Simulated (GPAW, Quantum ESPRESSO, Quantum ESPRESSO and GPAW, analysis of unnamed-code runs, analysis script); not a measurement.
**Do two programs agree on Be_Al in AlN (P6_3mc)? (Quantum ESPRESSO and GPAW)**

Aim: the levels of Be_Al in AlN (P6_3mc) from two independent programs, on the same model: a cell of 72 host atoms with 1 Al taken out and 1 Be put in. One script applies the same correction to both.

Main program and level: Quantum ESPRESSO and GPAW; two programs on one cell.

### Step 1. The starting structure

The cell holds 72 atoms: 35 Al, 36 N and 1 Be. Its edges and angles: a = 9.345 Å, b = 9.345 Å, c = 9.978 Å, α = 90.0°, β = 90.0°, γ = 120.0°. It derives from AlN (space group P6_3mc). Nearest the centre at fractional (0.444, 0.556, 0.500): Be34 at 0.00 Å, N11 at 1.89 Å, N43 at 1.89 Å, N35 at 1.89 Å, N40 at 1.90 Å, Al9 at 3.08 Å, Al13 at 3.08 Å, Al41 at 3.08 Å.

Structure file:

```xyz
72
Lattice="9.3450 0.0000 0.0000 -4.6725 8.0930 0.0000 0.0000 0.0000 9.9778" Properties=species:S:1:pos:R:3 pbc="T T T"
Al    1.5575    0.8992    2.4901
Al    0.0000    1.7984    4.9845
N     1.5575    0.8992    4.3946
N     0.0000    1.7984    1.9002
Al    1.5575    0.8992    7.4790
Al    0.0000    1.7984    9.9734
N     1.5575    0.8992    9.3835
N     0.0000    1.7984    6.8891
Al    0.0000    3.5969    2.4901
Al   -1.5575    4.4961    4.9845
N     0.0000    3.5969    4.3946
N    -1.5575    4.4961    1.9002
Al    0.0000    3.5969    7.4790
Al   -1.5575    4.4961    9.9734
N     0.0000    3.5969    9.3835
N    -1.5575    4.4961    6.8891
Al   -1.5575    6.2945    2.4901
Al   -3.1150    7.1938    4.9845
N    -1.5575    6.2945    4.3946
N    -3.1150    7.1938    1.9002
Al   -1.5575    6.2945    7.4790
Al   -3.1150    7.1938    9.9734
N    -1.5575    6.2945    9.3835
N    -3.1150    7.1938    6.8891
Al    4.6725    0.8992    2.4901
Al    3.1150    1.7984    4.9845
N     4.6725    0.8992    4.3946
N     3.1150    1.7984    1.9002
Al    4.6725    0.8992    7.4790
Al    3.1150    1.7984    9.9734
N     4.6725    0.8992    9.3835
N     3.1150    1.7984    6.8891
Al    3.1150    3.5969    2.4901
Be    1.5575    4.4961    4.9845
N     3.1150    3.5969    4.3946
N     1.5575    4.4961    1.9002
Al    3.1150    3.5969    7.4790
Al    1.5575    4.4961    9.9734
N     3.1150    3.5969    9.3835
N     1.5575    4.4961    6.8891
Al    1.5575    6.2945    2.4901
Al    0.0000    7.1938    4.9845
N     1.5575    6.2945    4.3946
N     0.0000    7.1938    1.9002
Al    1.5575    6.2945    7.4790
Al    0.0000    7.1938    9.9734
N     1.5575    6.2945    9.3835
N     0.0000    7.1938    6.8891
Al    7.7875    0.8992    2.4901
Al    6.2300    1.7984    4.9845
N     7.7875    0.8992    4.3946
N     6.2300    1.7984    1.9002
Al    7.7875    0.8992    7.4790
Al    6.2300    1.7984    9.9734
N     7.7875    0.8992    9.3835
N     6.2300    1.7984    6.8891
Al    6.2300    3.5969    2.4901
Al    4.6725    4.4961    4.9845
N     6.2300    3.5969    4.3946
N     4.6725    4.4961    1.9002
Al    6.2300    3.5969    7.4790
Al    4.6725    4.4961    9.9734
N     6.2300    3.5969    9.3835
N     4.6725    4.4961    6.8891
Al    4.6725    6.2945    2.4901
Al    3.1150    7.1938    4.9845
N     4.6725    6.2945    4.3946
N     3.1150    7.1938    1.9002
Al    4.6725    6.2945    7.4790
Al    3.1150    7.1938    9.9734
N     4.6725    6.2945    9.3835
N     3.1150    7.1938    6.8891
```

Screening for the image-charge correction: ε∞ = (4.51, 4.51, 4.73) along x, y and z, ε0 = (8.19, 8.19, 9.69) along x, y and z, from a response run on this crystal (DFPT, PBEsol, ph.x of Quantum ESPRESSO) at that run's own cell.

The cell's shortest repeat is 9.3 Å.

### Step 2. Quantum ESPRESSO: the charge states

Each charge needs its own total energy at its own relaxed structure. The first state starts from small random displacements of the atoms near the defect, and the others from the structure of a charge already relaxed. A uniform background keeps charged cells neutral.

Method: Quantum ESPRESSO plane-wave DFT, PBEsol, GBRV 1.5 PBEsol potentials. One state in full; the table below says how the others differ.

File pw.in:

```
&CONTROL
  calculation = 'relax'
  prefix = 'pwscf'
  outdir = './tmp'
  pseudo_dir = './pseudo'
  tprnfor = .true.
  disk_io = 'low'
  nstep = 70
  forc_conv_thr = 0.00097
  etot_conv_thr = 0.0001
/
&SYSTEM
  ibrav = 0
  nat = 72
  ntyp = 3
  ecutwfc = 40
  ecutrho = 324
  nbnd = 149
  occupations = 'fixed'
  tot_charge = -1
  nosym = .true.
/
&ELECTRONS
  conv_thr = 7d-08
  electron_maxstep = 100
  mixing_beta = 0.5
/
&IONS
  ion_dynamics = 'bfgs'
/
ATOMIC_SPECIES
Al    26.9815 al_pbesol_v1.uspp.F.UPF
N     14.0070 n_pbesol_v1.2.uspp.F.UPF
Be     9.0122 be_pbesol_v1.4.uspp.F.UPF
CELL_PARAMETERS angstrom
   9.3449669907   -0.0000000009    0.0000000000
  -4.6724836458    8.0929788935    0.0000000000
   0.0000000000    0.0000000000    9.9778323650
ATOMIC_POSITIONS crystal
Al     0.2222222234    0.1111111100    0.2495607639
Al     0.1126678588    0.2281410134    0.5001427182
[... 7 atom lines left out ...]
Al     0.1137175762    0.5530425055    0.4967559990
N      0.2267575944    0.4503299988    0.4401266503
[... 21 atom lines left out ...]
Al     0.5538266835    0.4484618602    0.2510573248
Be     0.4444878945    0.5552562505    0.4945588079
N      0.5495245323    0.4406827497    0.4412721229
N      0.4438016309    0.5500446134    0.1915419950
Al     0.5593542527    0.4467605859    0.7456281300
[... 2 atom lines left out ...]
N      0.4459622808    0.5576093616    0.6857355358
[... 2 atom lines left out ...]
N      0.5514044359    0.7750064087    0.4367854533
[... 1 atom line left out ...]
Al     0.5542050801    0.7731665290    0.7463479561
[... 12 atom lines left out ...]
Al     0.7751651655    0.5590953820    0.4997036644
[... 13 atom lines left out ...]
N      0.7777777767    0.8888888900    0.6904392361
K_POINTS crystal
1
0.25 0.25 0.25 1.0
```

File pp_potential.in:

```
&INPUTPP
  prefix = 'pwscf'
  outdir = './tmp'
  filplot = 'potential.dat'
  plot_num = 11
/
&PLOT
  nfile = 1
  filepp(1) = 'potential.dat'
  iflag = 3
  output_format = 6
  fileout = 'potential.cube'
/
```

Command:

```bash
> OMP_NUM_THREADS=1 mpirun -n 4 pw.x -in pw.in > pw.out
> OMP_NUM_THREADS=1 mpirun -n 4 pp.x -in pp_potential.in > pp_potential.out
```

Log:

```text
[shortened: banners, details of potentials and solvers, and blank lines are left out]
     bravais-lattice index     =            0
     lattice parameter (alat)  =      17.6594  a.u.
     unit-cell volume          =    5092.3587 (a.u.)^3
     number of atoms/cell      =           72
     number of atomic types    =            3
     number of electrons       =       290.00
     number of Kohn-Sham states=          149
     kinetic-energy cutoff     =      40.0000  Ry
     charge density cutoff     =     324.0000  Ry
     scf convergence threshold =      7.0E-08
     mixing beta               =       0.5000
     number of iterations used =            8  plain     mixing
     energy convergence thresh.=      1.0E-04
     force convergence thresh. =      9.7E-04
     Exchange-correlation= SLA  PW   PSX  PSC
                           (   1   4  10   8   0   0   0)
     nstep                     =           70
     crystal axes: (cart. coord. in units of alat)
               a(1) = (   1.000000  -0.000000   0.000000 )
[...]
total energy              =    -991.74232069 Ry
     estimated scf accuracy    <          5.2E-09 Ry
     iteration #  6     ecut=    40.00 Ry     beta= 0.50
[...]
k = 0.2500 0.4330 0.2341 ( 21770 PWs)   bands (ev):
   -89.2540  -7.9823  -7.6831  -7.6033  -7.5151  -7.2525  -7.1416  -6.8222
[...]
highest occupied, lowest unoccupied level (ev):     6.8132   11.9888
!    total energy              =    -991.74232069 Ry
     estimated scf accuracy    <          3.7E-10 Ry
[...]
convergence has been achieved in   6 iterations
     Forces acting on atoms (cartesian axes, Ry/au):
     atom    1 type  1   force =    -0.00002983   -0.00019417   -0.00041535
[...]
Total force =     0.003246     Total SCF correction =     0.000044
[...]
bfgs converged in  10 scf cycles and   9 bfgs steps
[...]
End of BFGS Geometry Optimization
     Final energy             =    -991.7423206906 Ry
[...]
ATOMIC_POSITIONS (crystal)
Al               0.2222990351        0.1118526897        0.2497839783
[...]
JOB DONE.
```

Run time: 7.8 min. Hardware: 4 MPI ranks of Arm Neoverse V1, shared host; peak memory 1.8 GiB; 31 min of CPU time.

The runs, on 4 MPI ranks of Arm Neoverse V1, shared host:

```
charge  moment held (μB)                k-points  occupations    outcome  force calls  largest force component (eV/Å)     time
    −1           no spin  one point at (¼, ¼, ¼)        fixed  converged           10                           0.021  7.8 min
     0                 1  one point at (¼, ¼, ¼)        fixed  converged           14                           0.019   26 min
```

### Step 3. GPAW: the charge states

Each charge needs its own total energy at its own relaxed structure. GPAW starts from the structures that Quantum ESPRESSO relaxed in the same cell. A uniform background keeps charged cells neutral.

Method: GPAW plane-wave PAW DFT, PBEsol. One state in full; the table below says how the others differ.

File run.py:

```python
import numpy as np
from ase.io import read, write
from ase.parallel import parprint, world
from gpaw import GPAW, PW
from gpaw import setup_paths
from ase.optimize import BFGS

setup_paths.insert(0, '.')
atoms = read('POSCAR')
calc = GPAW(mode=PW(550),
            xc='PBEsol',
            kpts=[[0.25, 0.25, 0.25]],
            charge=-1,
            occupations={'name': 'fermi-dirac', 'width': 0.001},
            nbands=152,
            convergence={'density': 1e-05, 'forces': 0.001},
            maxiter=150,
            symmetry='off',
            txt='gpaw.txt')
atoms.calc = calc
opt = BFGS(atoms, trajectory='relax.traj', logfile='-')
done = opt.run(fmax=0.025, steps=80)
parprint('Converged:', done)
energy = atoms.get_potential_energy()
forces = atoms.get_forces()
parprint(f'Energy: {energy:.6f} eV, largest force {np.linalg.norm(forces, axis=1).max():.4f} eV/A')
calc.write('gs.gpw')
write('final.xyz', atoms)
for s in range(calc.get_number_of_spins()):
    parprint('Levels (eV), spin', s, calc.get_eigenvalues(kpt=0, spin=s)[-16:].round(3))
field = calc.get_electrostatic_potential()
if world.rank == 0:
    np.save('potential.npy', field)
field = calc.get_pseudo_density()
if world.rank == 0:
    np.save('density.npy', field)
```

File POSCAR:

```
Al N  Al N  Al N  Al N  Al N  Al N  Al N  Al N  Al Be N  Al N  Al N  Al N  Al N  Al N  Al N  Al N  Al N  Al N 
 1.0000000000000000
     9.3449669903622752   -0.0000000007526565    0.0000000000000000
    -4.6724836453524281    8.0929788937138198    0.0000000000000000
    -0.0000000000000000   -0.0000000000000000    9.9778323648025804
 Al  N   Al  N   Al  N   Al  N   Al  N   Al  N   Al  N   Al  N   Al  Be  N   Al  N   Al  N   Al  N   Al  N   Al  N   Al  N   Al  N   Al  N   Al  N  
   2   2   2   2   2   2   2   2   2   2   2   2   2   2   2   2   1   1   2   2   2   2   2   2   2   2   2   2   2   2   2   2   2   2   2   2   2
Direct
  0.2222990351184204  0.1118526897091906  0.2497839783129531
  0.1147822358618625  0.2270722927499001  0.4987842096782432
[... 6 atom lines left out ...]
  0.2256093919941144  0.4466341286824819  0.2538202158569933
[... 1 atom line left out ...]
  0.2293357470890381  0.4488838711334224  0.4425251218524549
[... 1 atom line left out ...]
  0.2258663554571728  0.4466386751179887  0.7449694762676959
[... 19 atom lines left out ...]
  0.5536746532931557  0.4463142748056440  0.2539162969189228
  0.4445437910480854  0.5556127716755100  0.5022754679076860
  0.5514117177028831  0.4483484443696502  0.4427036164543073
[... 1 atom line left out ...]
  0.5537446094703409  0.4462970751019992  0.7449020939415318
[... 2 atom lines left out ...]
  0.4446629999193804  0.5555014990734327  0.6841885229760768
  0.5538122202797101  0.7747113222326889  0.2537621111069282
[... 1 atom line left out ...]
  0.5513735717342019  0.7708205204521165  0.4425082336997990
[... 1 atom line left out ...]
  0.5538427533704228  0.7743657897946374  0.7447506926363230
[... 12 atom lines left out ...]
  0.7732480263166414  0.5552141644004815  0.4988184909544119
[... 13 atom lines left out ...]
  0.7784188660714804  0.8891322249357144  0.6899351555114505
```

Command:

```bash
> gpaw-setup -f PBEsol Al Be N
> OMP_NUM_THREADS=1 mpirun -n 4 gpaw python run.py > stdout
```

Log:

```text
[shortened: banners, details of potentials and solvers, and blank lines are left out]
Input parameters:
  mode=PW(ecut=550.0),
  charge=-1,
  convergence={'density': 1e-05, 'forces': 0.001},
  kpts=KPoints(kpts=array([[0.25, 0.25, 0.25]])),
  maxiter=150,
  nbands=152,
  occupations=Occupations(name='fermi-dirac', width=0.001),
  symmetry=Symmetry(point_group=False, time_reversal=False),
  xc=XC(name='PBEsol')
Atoms  # Å, Bohr magnetons
|    | symbol |         x |        y |        z |    initial magnetic moments |
|  0 |     Al |  1.554747 | 0.905221 | 2.492303 | ( 0.0000,  0.0000,  0.0000) |
[...]
Unit cell  # Å
| periodic |         x |         y |        z |  lengths |     angles |
|      yes |  9.344967 | -0.000000 | 0.000000 | 9.344967 |  90.000000 |
|      yes | -4.672484 |  8.092979 | 0.000000 | 9.344967 |  90.000000 |
|      yes | -0.000000 | -0.000000 | 9.977832 | 9.977832 | 120.000001 |
Number of symmetries: 1
[...]
Fermi level: 6.830
[...]
| band index |      eig [eV] | occ [0-2] |
|          0 |        -8.940 |     2.000 |
[...]
Gap: 5.157 eV
[...]
Forces  # eV/Ang
|        x |        y |        z |
| -0.00086 | -0.00584 | -0.01692 |  # Al   0
[...]
SCF iterations
|iter     | |      energy | eigst |  dens |force |
[...]
Converged in 9 steps
[...]
Energy contributions relative to reference atoms: (reference = -284184.920207)
Energy contributions:
  Kinetic:         553.832322
  Coulomb:        -453.456631
  Zero:             -1.829273
  External:          0.000000
  Xc:             -641.025454
  Entropy:          -0.000000
[...]
Free energy:    -542.479036
  Extrapolated:   -542.479036
[...]
Fermi level: 6.830
[...]
| band index |      eig [eV] | occ [0-2] |
|          0 |        -8.941 |     2.000 |
[...]
Gap: 5.147 eV
[...]
Forces  # eV/Ang
|        x |        y |        z |
|  0.00296 |  0.00181 | -0.00128 |  # Al   0
[key lines of the parts left out:]
dipole moment: (-1.606219, -4.371256, 175.956488)  # |e|*Ang
```

The runs, on 4 MPI ranks of Arm Neoverse V1, shared host:

```
charge  moment held (μB)                k-points    occupations    outcome  force calls  largest force component (eV/Å)
    −1           no spin  one point at (¼, ¼, ¼)  0.001 eV wide  converged            3                           0.020
     0                 1  one point at (¼, ¼, ¼)  0.001 eV wide  converged            7                           0.021
```

### Step 4. Corrections

A charged cell interacts with its periodic copies and the background. The energy of a point charge, screened by the host's static dielectric constant, removes the leading part. The potential at far atoms (Gaussian weight of 0.7 Å), less the host's and less the model's, gives a shift, which enters times the charge. Each program has its own host run, band edges and elemental references.

Quantum ESPRESSO, by state, in eV:

```
charge  moment (μB)  energy over the host, electrons at the valence top  point-charge term  shift at far sites  its spread  correction
    −1            0                                            -288.480              0.261              -0.054       0.043       0.315
     0            1                                            -288.330              0.000              -0.112       0.050       0.000
```

GPAW, by state, in eV:

```
charge  moment (μB)  energy over the host, electrons at the valence top  point-charge term  shift at far sites  its spread  correction
    −1            0                                               3.197              0.261              -0.051       0.044       0.312
     0            1                                               3.344              0.000              -0.106       0.051       0.000
```

### Step 5. Side by side

Gap and levels in eV, each from its own valence top; in brackets without the correction:

```
         program    gap          (0/−1)
Quantum ESPRESSO  4.075  0.166 (-0.150)
            GPAW  4.046  0.165 (-0.148)
```

Formation energies in eV, Fermi level at the valence top, the exchanged atoms taken from or given to their elements:

```
charge  Quantum ESPRESSO   GPAW  difference
     0             3.293  3.228      -0.065
    −1             3.458  3.393      -0.065
```

### Step 6. Summary of results

```
difference in the gap                    : 0.029 eV
largest difference in a level            : 0.001 eV
largest difference in a formation energy : 0.065 eV
```

The corrected levels differ by at most 0.001 eV, the gaps by 0.029 eV and the formation energies by 0.065 eV. Quantum ESPRESSO gives (0/−1) at 0.17 eV from the valence top, in doubt (see the remarks), in a gap of 4.08 eV (charges −1 to 0 were run). GPAW gives (0/−1) at 0.16 eV from the valence top, in doubt (see the remarks), in a gap of 4.05 eV (charges −1 to 0 were run). From the first structures the second relaxations gained at most 0.001 eV. The remarks that follow take the numbers of Quantum ESPRESSO. (0/−1) stands at 0.17 eV corrected and at -0.04 eV with the shift of the neutral cell alone; the second value is within 0.25 eV of a band edge or past it. The correction assumes a bound carrier. At this k-point the host supercell misses the unit cell's energy on a dense mesh by 0.016 eV an atom, so the levels may move on a mesh. Under Al-rich conditions the lowest formation energy of the charges run is negative for Fermi levels from 3.46 to 4.08 eV. Under N-rich conditions the lowest formation energy of the charges run is negative for Fermi levels from 0.48 to 4.08 eV. The foreign element is taken from its own standard phase; compounds that it forms with the host's elements would lower its chemical potential, for oxides and fluorides by several eV, and raise these energies as much. Where the chemical potentials rest on the N2 molecule, as in the limit rich in that element, it is taken at 0 K, with no correction of the binding and no zero-point energy. Core time for the states listed: 2.2 h with Quantum ESPRESSO, the first from displaced ideal sites and the others chained to it, on shared hosts. Agreement tests the programs, not the model: both share the functional, the cell, the sampling and the correction. Limits: one k-point off the zone centre stands for the whole zone; PBEsol makes the gap too small and tends to spread out bound carriers.

[Logs are printed without paths, hosts, clocks, repeated set-up lines and the standing remarks that a program may print on its own settings, such as how far it seeks lower states.]

[Hosts, paths, dates, database ids (printed as entryN), source tags and the programs' standing remarks are cut or masked in the printed files.]

[Where a table of states has a column of steps, it counts the stored structures, which are thinned; the runs took as many ionic steps or more.]

[For some hosts the program warned that the k-mesh of the response run may be too coarse for force constants and the static dielectric constant; such warnings are not shown here.]

[This study's Quantum ESPRESSO runs used version 7.5.]
